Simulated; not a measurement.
# Where the muon stops in LaOF

Wanted: stable muon positions in LaOF, their energies and their couplings to electrons and nuclei. The muon is a hydrogen atom in the runs.

Method: DFT, PBE, plane-wave PAW, PAW set soft_1, spin-polarised where the cell is neutral, scalar-relativistic.

### 1. The starting structure

The cell holds 13 atoms: 4 La, 4 F, 4 O and 1 H. Cell: a = 4.051 Å, b = 7.017 Å, c = 7.132 Å, α = 99.4°, β = 106.5°, γ = 90.0°. It derives from LaOF. Nearest the centre at fractional (0.014, 0.005, 0.003): H13 at 0.00 Å, O10 at 2.39 Å, O11 at 2.43 Å, O12 at 2.43 Å, F6 at 2.45 Å, O9 at 2.48 Å, F7 at 2.49 Å, La3 at 2.94 Å. The cell carries charge +1.

### 2. Start at (0.014, 0.005, 0.003), cell charge +1

The muon is put into a void, 2.39 Å from the nearest atom. The cell has one electron fewer, as for a bare positive muon.

The input, input.yaml:

```yaml
crystal:
  lattice:
    - [2.0255, 3.50826891, 0.0]
    - [6.0765, -3.50826891, 0.0]
    - [-2.0255, -1.16942297, -6.73733333]
  atoms:
    - { symbol: La, position: [0.863, 0.621, 0.726] }
    - { symbol: La, position: [0.363, 0.121, 0.726] }
    - { symbol: La, position: [0.637, 0.879, 0.274] }
    - { symbol: La, position: [0.137, 0.379, 0.274] }
    - { symbol: F, position: [0.683, 0.561, 0.366] }
    - { symbol: F, position: [0.183, 0.061, 0.366] }
    - { symbol: F, position: [0.817, 0.939, 0.634] }
    - { symbol: F, position: [0.317, 0.439, 0.634] }
    - { symbol: O, position: [0.055, 0.685, 0.11] }
    - { symbol: O, position: [0.555, 0.185, 0.11] }
    - { symbol: O, position: [0.445, 0.815, 0.89] }
    - { symbol: O, position: [0.945, 0.315, 0.89] }
    - { symbol: H, position: [0.01407, 0.00453, 0.00297] }
total_charge: 1
kpoints:
  mp_grid: { grid: [3, 2, 2] }
scf:
  lower_state_search: "off"
  occupations: { method: fermi_dirac, width: 0.02 }
hamiltonian:
  xc: pbe
  pseudopotentials: { kind: paw, paw: { folder: soft_1 } }
output:
  forces: true
# [... lines on directions and stored grids left out ...]
relax:
  f_tol: 0.03
  max_steps: 35
```

Started as:

```
$ dft run input.yaml --threads 4 --pin off --max-ram 8192MiB --backend cpu --events-out ev --progress --plain --runs-dir out
```

Numbers of over 12 decimals in the logs are rounded to 6 here.

Output:

```text
Engine: dft, aarch64-unknown-linux-gnu
Pseudopotentials: kind: paw
Pseudopotential: La, paw, valence charge 11, recommended cutoff 420 eV (normal), soft_1/La.paw
Pseudopotential: F, paw, valence charge 7, recommended cutoff 420 eV (normal), soft_1/F.paw
Pseudopotential: O, paw, valence charge 6, recommended cutoff 420 eV (normal), soft_1/O.paw
Pseudopotential: H, paw, valence charge 1, recommended cutoff 420 eV (normal), soft_1/H.paw
Functional definition: PBE
  parameter kappa = 0.804
  parameter beta = 0.066725
  exchange = pbe_x(kappa = kappa, mu = beta*pi^2/3)
  correlation = pbe_c(beta = beta)
Crystal: 13 atoms, lattice volume = 191.502 Å³
Basis set: ecut = 420 eV, 3761 PW (Γ), exchange–correlation on 60×96×96 points (8 copies of the dense FFT grid, shifted against one another)
Bands: 61, of which v1, the nominal top of the filled ones, is band 48 counted from 1 (47 counted from 0)
Symmetry: 1 space group operations
Space group: P1 (ITA 1), of the structure as read, at distance tolerance 5.8e-5 Å
k-points: 8 of 12 (time reversal used)
Non-local potential: La, projectors of the file, l = 0: 3, l = 1: 2, l = 2: 2, l = 3: 3
Non-local potential: F, projectors of the file, l = 0: 2, l = 1: 2, l = 2: 1
Non-local potential: O, projectors of the file, l = 0: 2, l = 1: 2, l = 2: 1
Non-local potential: H, projectors of the file, l = 0: 2, l = 1: 1
PAW form: soft (Blöchl's): semilocal exchange-correlation on the pseudo side does not see the compensation charge
PAW one-centre angular grid: La, 590 points (default); XC on 64 Gauss nodes
PAW one-centre angular grid: F, 110 points (default); XC on 64 Gauss nodes
PAW one-centre angular grid: O, 110 points (default); XC on 64 Gauss nodes
PAW one-centre angular grid: H, 110 points (default); XC on 64 Gauss nodes
Initial density: superposition of atomic densities (chi_scale 0.1, normalization cell, long waves kept (reshape's long-wave potential 0.09 eV rms))
Initial wavefunctions: pseudopotential atomic-orbital guess
Functional: x = pbe(κ = 0.804, μ = 0.219515), c = pbe(β = 0.066725)
SCF iter   1: F=—  HF=-30561.392736 eV  |F-HF|=—  |Δ(HF+E_count)|=         —  Δρ=1.67e-1  dr2=6.88e1  ethr=3.10e-3  ⟨swp⟩=4.4  Hψ=1818  notcnv=0
preconditioner: auto → Resta (q_TF=auto, 2.432 Å⁻¹)  ε∞=6.4  [insulator: Δε(μ)=1.586 eV  Ē_g=10.858 eV  σ=0.020 eV  W_gap=1.00  n_scr=50 (ndim 8)  ℏωp=25.2 eV  f_vac=0.000  D(μ)=0.00/eV (n_scr^D=0)  ε∞_Penn≈6.4]
SCF iter   2: F=—  HF=-30549.761900 eV  |F-HF|=—  |Δ(HF+E_count)|=    1.16e1  Δρ=8.75e-2  dr2=9.08e0  ethr=3.10e-3  ⟨swp⟩=7.2  Hψ=1753  notcnv=0  defer=63
SCF iter   3: F=—  HF=-30547.954699 eV  |F-HF|=—  |Δ(HF+E_count)|=    1.81e0  Δρ=2.75e-2  dr2=2.77e0  ethr=3.10e-3  ⟨swp⟩=5.1  Hψ=1103  notcnv=0  defer=49
[...]
relax step   5: F+E_penalty+E_count = -30552.29871022 eV  Δ(F+E_penalty+E_count) = -3.265e-1 eV  max|allowed force component| = 1.161e0 eV/Å  Δτ_max = 0.1950 Å  (7 SCF iters, dr2 threshold 3.35e-5 eV, accepted)
[...]
relax step  10: F+E_penalty+E_count = -30555.09257964 eV  Δ(F+E_penalty+E_count) = -4.741e-2 eV  max|allowed force component| = 2.919e-1 eV/Å  Δτ_max = 0.1500 Å  (6 SCF iters, dr2 threshold 4.45e-5 eV, accepted)
[...]
relax step  14: F+E_penalty+E_count = -30555.11236088 eV  Δ(F+E_penalty+E_count) = -1.188e-3 eV  max|allowed force component| = 1.596e-2 eV/Å  Δτ_max = 0.0180 Å  (8 SCF iters, accepted)
NSCF: frozen V_eff on 8 k-points
[...]
SCF converged after 8 iterations
Free energy (F): -30555.112361 eV
Harris-Foulkes:  -30555.112361 eV  (|F-HF|=3.46e-8)
Internal energy: -30555.112361 eV  (E = F + TS)
E sigma→0 (E₀):  -30555.112361 eV
Fermi energy:    10.367729 eV
[...]
--- Forces (eV/Å), atoms counted from 1 ---
  atom   1  La     0.00626052    -0.00298201     0.01009828
  atom   2  La    -0.01174816     0.00609135    -0.01596281
  atom   3  La     0.00279938    -0.00294641    -0.00148093
  atom   4  La    -0.00333473    -0.00664145    -0.00554398
  atom   5  F      0.00513442    -0.00067310    -0.00064873
  atom   6  F     -0.00119054     0.00057261     0.00238544
  atom   7  F      0.00066171    -0.00271510     0.00205385
  atom   8  F     -0.00422357     0.00495936     0.00154343
  atom   9  O      0.00450891     0.00322567    -0.00443910
  atom  10  O      0.00048449     0.00551670     0.00344431
  atom  11  O     -0.00792758     0.00199663    -0.00361958
  atom  12  O      0.00422764     0.00586987     0.00456851
  atom  13  H      0.00432943    -0.01229954     0.00761221
  max |Σ_I F_I| component: 2.54e-5 eV/Å
--- Band table (eV; the first three rows and the last of 8) ---
  k-point 0: bands = [... 44 lower, 7.4714, 7.8176, 7.8875, 8.0449, 12.8248, 12.8797, 13.1931, 13.3077, ... 9 higher]
  k-point 1: bands = [... 44 lower, 7.4898, 7.6437, 7.8717, 7.9480, 12.8724, 13.1075, 13.2419, 13.2693, ... 9 higher]
  k-point 2: bands = [... 44 lower, 7.5579, 7.6633, 7.8049, 7.9924, 12.8592, 12.9074, 13.3262, 13.3874, ... 9 higher]
  k-point 7: bands = [... 44 lower, 7.7471, 7.8492, 7.9840, 8.0758, 12.7763, 12.9369, 13.2355, 13.2822, ... 9 higher]
--- Relaxed structure (14 steps of the walk, 13 accepted, 0 SCFs on fresh bases) ---
  F+E_penalty+E_count = -30555.11236088 eV   max|allowed force component| = 1.596e-2 eV/Å
  atoms:
    - { symbol: La, position: [0.870484, 0.626020, 0.776393] }
    - { symbol: La, position: [0.374795, 0.122084, 0.741116] }
    - { symbol: La, position: [0.602627, 0.846772, 0.228328] }
    - { symbol: La, position: [0.071012, 0.377819, 0.229554] }
    - { symbol: F, position: [0.655263, 0.547160, 0.380767] }
    - { symbol: F, position: [0.162286, 0.059141, 0.372184] }
    - { symbol: F, position: [0.788276, 0.922531, 0.600841] }
    - { symbol: F, position: [0.282823, 0.434563, 0.610523] }
    - { symbol: O, position: [0.044848, 0.676676, 0.131520] }
    - { symbol: O, position: [0.521767, 0.177366, 0.131536] }
    - { symbol: O, position: [0.414494, 0.815756, 0.872642] }
    - { symbol: O, position: [0.918784, 0.295132, 0.870983] }
    - { symbol: H, position: [0.306612, 0.103509, 0.056583] }
```

Elapsed: 46 s, on 4 threads of Arm Neoverse V1, shared host; peak memory 0.62 GiB.

Step by step:

| step | energy less that of the first step (eV) | largest force component (eV/Å) |
| --- | --- | --- |
| 1 | 0.0000 | 6.4166 |
| 2 | -3.8630 | 2.4209 |
| 3 | -4.5101 | 0.4822 |
| 4 | -4.7019 | 0.7325 |
| 5 | -5.0284 | 1.1608 |
| 6 | -5.5805 | 1.9002 |
| 7 | -6.5135 | 2.9497 |
| 8 | -7.5817 | 0.6838 |
| 9 | -7.7748 | 0.8438 |
| 10 | -7.8222 | 0.2919 |
| 11 | -7.8328 | 0.4287 |
| 12 | -7.8408 | 0.0470 |
| 13 | -7.8293 | 0.3120 |
| 14 | -7.8420 | 0.0160 |

Relaxation step 13 was tried and not accepted.

The atoms that moved most (Å):

```csv
atom,dx,dy,dz,length
H13,1.085,0.616,-0.361,1.299
La3,-0.173,0.046,0.308,0.356
La4,-0.051,-0.175,0.299,0.351
La1,-0.056,-0.050,-0.340,0.348
O10,-0.157,-0.115,-0.145,0.243
F7,-0.091,-0.004,0.223,0.241
F5,-0.170,-0.066,-0.099,0.208
O9,-0.115,-0.032,-0.145,0.188
```

The relaxed structure:

```
La F O H
1.0
     2.02550    3.50827    0.00000
     6.07650   -3.50827    0.00000
    -2.02550   -1.16942   -6.73733
La F O H
4 4 4 1
Direct
  0.87048 0.62602 0.77639
  0.37479 0.12208 0.74112
  0.60263 0.84677 0.22833
  0.07101 0.37782 0.22955
  0.65526 0.54716 0.38077
  0.16229 0.05914 0.37218
  0.78828 0.92253 0.60084
  0.28282 0.43456 0.61052
  0.04485 0.67668 0.13152
  0.52177 0.17737 0.13154
  0.41449 0.81576 0.87264
  0.91878 0.29513 0.87098
  0.30661 0.10351 0.05658
```

Nearest to the muon at the end: O 0.98 Å, O 2.33 Å, O 2.33 Å, La 2.37 Å, La 2.46 Å, La 2.46 Å. The second moment of the nuclear dipoles gives a zero-field width Δ of 0.198 μs⁻¹.

### 3. Start at (0.014, 0.005, 0.003), neutral cell

The muon is put into a void, 2.39 Å from the nearest atom. The cell keeps the electron, as for muonium.

input.yaml, as its differences from that of step 2:

```diff
@@ -18,4 +18,5 @@
     - { symbol: O, position: [0.945, 0.315, 0.89] }
-    - { symbol: H, position: [0.01407, 0.00453, 0.00297] }
-total_charge: 1
+    - { symbol: H, position: [0.01407, 0.00453, 0.00297], spin: 0.8 }
+magnetization:
+  spin_polarized: true
 kpoints:
```

Output:

```text
[...]
Crystal: 13 atoms, lattice volume = 191.502 Å³
Basis set: ecut = 420 eV, 3761 PW (Γ), exchange–correlation on 60×96×96 points (8 copies of the dense FFT grid, shifted against one another)
Bands: 62, of which v1, the nominal top of the filled ones, is band 49 counted from 1 (48 counted from 0)
Symmetry: 1 space group operations
[...]
k-points: 8 of 12 (time reversal used)
[...]
Starting moments: Σ|m| = 0.8 μB on 1 of 13 sites
[...]
SCF iter   1: F=—  HF=-30554.849847 eV  |F-HF|=—  |Δ(HF+E_count)|=         —  Δρ=9.85e-2 (↑9.77e-2 ↓9.85e-2)  dr2=8.98e1  dr2_m=2.31e-2  M=1.000 μB ∫|m|=1.004 μB  β_m=1.00  ethr=3.10e-3  ⟨swp⟩=4.1  Hψ=3798  notcnv=0
[...]
spin=Collinear: Resta preconditioning applied to the charge; magnetization (m = ρ↑ − ρ↓) channel mixes plain (no charge-response kernel on spin).
[...]
max |Σ_I F_I| component: 1.43e-5 eV/Å
--- Band table (eV; the first three rows and the last of 16) ---
[...]
--- Relaxed structure (5 steps of the walk, 5 accepted, 0 SCFs on fresh bases) ---
  F+E_penalty+E_count = -30543.25402741 eV   max|allowed force component| = 2.482e-2 eV/Å
  atoms:
    - { symbol: La, position: [0.888275, 0.630495, 0.774570] }
    - { symbol: La, position: [0.388990, 0.128508, 0.776015] }
    - { symbol: La, position: [0.613206, 0.872190, 0.224461] }
    - { symbol: La, position: [0.113929, 0.370212, 0.225873] }
    - { symbol: F, position: [0.694684, 0.565423, 0.387380] }
    - { symbol: F, position: [0.197294, 0.065699, 0.392658] }
    - { symbol: F, position: [0.804879, 0.934980, 0.607760] }
    - { symbol: F, position: [0.307554, 0.435286, 0.613103] }
    - { symbol: O, position: [0.067302, 0.686483, 0.132603] }
    - { symbol: O, position: [0.568301, 0.192972, 0.134623] }
    - { symbol: O, position: [0.433906, 0.807743, 0.865857] }
    - { symbol: O, position: [0.934924, 0.314219, 0.867851] }
    - { symbol: H, position: [0.000825623, 0.000318513, 0.000216639] }
[key lines of the parts left out:]
SCF converged after 7 iterations
Magnetization: 1.0000 μB (49.0000 up, 48.0000 down)
Free energy (F): -30543.254027 eV
Fermi energy:    9.047965 eV
```

It took 38 s on 4 threads; peak memory 0.67 GiB; 2.4 min of CPU time.

The steps of the relaxation:

```csv
step,energy less that of the first step (eV),largest force component (eV/Å)
1,0.0000,7.2345
2,-4.9471,3.4410
3,-6.2897,0.2496
4,-6.3085,0.0827
5,-6.3112,0.0248
```

The atoms that moved most (Å):

| atom | dx | dy | dz | length |
| --- | --- | --- | --- | --- |
| La2 | -0.003 | 0.006 | -0.337 | 0.337 |
| La3 | 0.011 | -0.002 | 0.334 | 0.334 |
| La1 | 0.011 | -0.001 | -0.327 | 0.327 |
| La4 | -0.003 | 0.006 | 0.324 | 0.324 |
| F6 | 0.004 | 0.002 | -0.180 | 0.180 |
| F7 | 0.004 | 0.002 | 0.177 | 0.177 |
| O10 | 0.026 | -0.010 | -0.166 | 0.168 |
| O11 | -0.018 | 0.015 | 0.163 | 0.164 |

Final coordinates:

```xyz
13
Lattice="2.0255 3.5083 0.0000 6.0765 -3.5083 0.0000 -2.0255 -1.1694 -6.7373" Properties=species:S:1:pos:R:3 pbc="T T T"
La    4.0615   -0.0014   -5.2185
La   -0.0030    0.0063   -5.2283
La    6.0873   -1.1711   -1.5123
La    2.0229   -1.1633   -1.5218
F     4.0582    0.0005   -2.6099
F     0.0035    0.0025   -2.6455
F     6.0807   -1.1672   -4.0947
F     2.0261   -1.1651   -4.1307
O     4.0391   -2.3273   -0.8934
O     2.0510    1.1593   -0.9070
O     4.0333   -2.3241   -5.8336
O     2.0452    1.1627   -5.8470
H     0.0032    0.0015   -0.0015
```

Nearest to the muon at the end: O 2.52 Å, O 2.52 Å, O 2.52 Å, O 2.52 Å, F 2.64 Å, F 2.64 Å. The cell's moment is 1.00 μB; no contact coupling was obtained.

### 4. Start at (-0.152, 0.733, 0.023), cell charge +1

The muon is put 0.99 Å from its nearest atom, a rough guess at a bonding site. The cell has one electron fewer, as for a bare positive muon.

input.yaml, as its differences from that of step 3:

```diff
@@ -18,5 +18,4 @@
     - { symbol: O, position: [0.945, 0.315, 0.89] }
-    - { symbol: H, position: [0.01407, 0.00453, 0.00297], spin: 0.8 }
-magnetization:
-  spin_polarized: true
+    - { symbol: H, position: [-0.15215, 0.73332, 0.02313] }
+total_charge: 1
 kpoints:
@@ -31,3 +30,2 @@
   forces: true
-# [... lines on directions and stored grids left out ...]
 relax:
```

Output:

```text
[...]
Crystal: 13 atoms, lattice volume = 191.502 Å³
Basis set: ecut = 420 eV, 3761 PW (Γ), exchange–correlation on 60×96×96 points (8 copies of the dense FFT grid, shifted against one another)
Bands: 61, of which v1, the nominal top of the filled ones, is band 48 counted from 1 (47 counted from 0)
Symmetry: 1 space group operations
[...]
k-points: 8 of 12 (time reversal used)
[...]
SCF iter   1: F=—  HF=-30564.636809 eV  |F-HF|=—  |Δ(HF+E_count)|=         —  Δρ=1.65e-1  dr2=6.58e1  ethr=3.10e-3  ⟨swp⟩=4.5  Hψ=1822  notcnv=0
[...]
SCF iter  11: F=-30550.368335 eV  HF=-30550.368335 eV  |F-HF|=9.11e-8  |Δ(HF+E_count)|=   4.80e-5  Δρ=6.01e-5  dr2=7.38e-6  ethr=2.34e-8  ⟨swp⟩=5.6  Hψ=1758  notcnv=0
SCF 1 converged in 11 iterations: F = -30550.368335 eV  dr2 = 7.38e-6
[...]
k-point 7: bands = [... 44 lower, 7.6805, 7.7942, 7.9082, 7.9983, 12.8899, 13.0383, 13.1831, 13.2460, ... 9 higher]
--- Relaxed structure (9 steps of the walk, 9 accepted, 0 SCFs on fresh bases) ---
  F+E_penalty+E_count = -30555.20107899 eV   max|allowed force component| = 9.386e-3 eV/Å
  atoms:
    - { symbol: La, position: [0.924579, 0.610647, 0.742403] }
    - { symbol: La, position: [0.405131, 0.123772, 0.782286] }
    - { symbol: La, position: [0.581406, 0.897199, 0.251064] }
    - { symbol: La, position: [0.103206, 0.371217, 0.219207] }
    - { symbol: F, position: [0.679879, 0.572544, 0.374323] }
    - { symbol: F, position: [0.171905, 0.069603, 0.393228] }
    - { symbol: F, position: [0.821648, 0.930955, 0.620305] }
    - { symbol: F, position: [0.329903, 0.428153, 0.600494] }
    - { symbol: O, position: [0.035321, 0.700827, 0.126050] }
    - { symbol: O, position: [0.560086, 0.189716, 0.134623] }
    - { symbol: O, position: [0.478359, 0.794988, 0.884407] }
    - { symbol: O, position: [0.947001, 0.312749, 0.867289] }
    - { symbol: H, position: [-0.190574, 0.730951, 0.027450] }
[key lines of the parts left out:]
SCF converged after 3 iterations
Free energy (F): -30555.201079 eV
Fermi energy:    10.450818 eV
```

The job ended after 22 s (4 threads; peak memory 0.59 GiB).

The steps of the relaxation:

| step | energy less that of the first step (eV) | largest force component (eV/Å) |
| --- | --- | --- |
| 1 | 0.0000 | 7.1437 |
| 2 | -3.5489 | 3.4842 |
| 3 | -4.7086 | 0.5346 |
| 4 | -4.7929 | 0.3961 |
| 5 | -4.8155 | 0.2092 |
| 6 | -4.8310 | 0.0827 |
| 7 | -4.8320 | 0.0772 |
| 8 | -4.8327 | 0.0095 |
| 9 | -4.8327 | 0.0094 |

The atoms that moved most (Å):

| atom | dx | dy | dz | length |
| --- | --- | --- | --- | --- |
| La2 | -0.012 | 0.072 | -0.379 | 0.386 |
| La4 | -0.005 | -0.027 | 0.369 | 0.370 |
| La3 | 0.044 | -0.232 | 0.155 | 0.282 |
| La1 | 0.029 | 0.233 | -0.111 | 0.260 |
| F8 | 0.028 | 0.123 | 0.226 | 0.258 |
| F6 | -0.025 | -0.101 | -0.183 | 0.211 |
| O11 | -0.043 | 0.194 | 0.038 | 0.202 |
| O9 | 0.024 | -0.143 | -0.108 | 0.181 |

The relaxed structure:

```cif
data_structure
_symmetry_space_group_name_H-M 'P 1'
_symmetry_Int_Tables_number 1
_cell_length_a 4.0510
_cell_length_b 7.0165
_cell_length_c 7.1318
_cell_angle_alpha 99.438
_cell_angle_beta 106.500
_cell_angle_gamma 90.000
_cell_volume 191.50
loop_
_atom_site_label
_atom_site_type_symbol
_atom_site_fract_x
_atom_site_fract_y
_atom_site_fract_z
_atom_site_occupancy
La1 La 0.92458 0.61065 0.74240 1
La2 La 0.40513 0.12377 0.78229 1
La3 La 0.58141 0.89720 0.25106 1
La4 La 0.10321 0.37122 0.21921 1
F5 F 0.67988 0.57254 0.37432 1
F6 F 0.17191 0.06960 0.39323 1
F7 F 0.82165 0.93095 0.62031 1
F8 F 0.32990 0.42815 0.60049 1
O9 O 0.03532 0.70083 0.12605 1
O10 O 0.56009 0.18972 0.13462 1
O11 O 0.47836 0.79499 0.88441 1
O12 O 0.94700 0.31275 0.86729 1
H13 H 0.80943 0.73095 0.02745 1
```

Nearest to the muon at the end: O 1.03 Å, O 1.55 Å, La 2.23 Å, La 2.24 Å, F 3.04 Å, O 3.08 Å. The second moment of the nuclear dipoles gives a zero-field width Δ of 0.194 μs⁻¹.

(Continued in part 2 of 2.)

[Logs are printed without paths, hosts, clocks, repeated set-up lines and the standing remarks that a program may print on its own settings, such as how far it seeks lower states.]

[Hosts, paths, dates, database ids (printed as entryN), source tags and the programs' standing remarks are cut or masked in the printed files.]
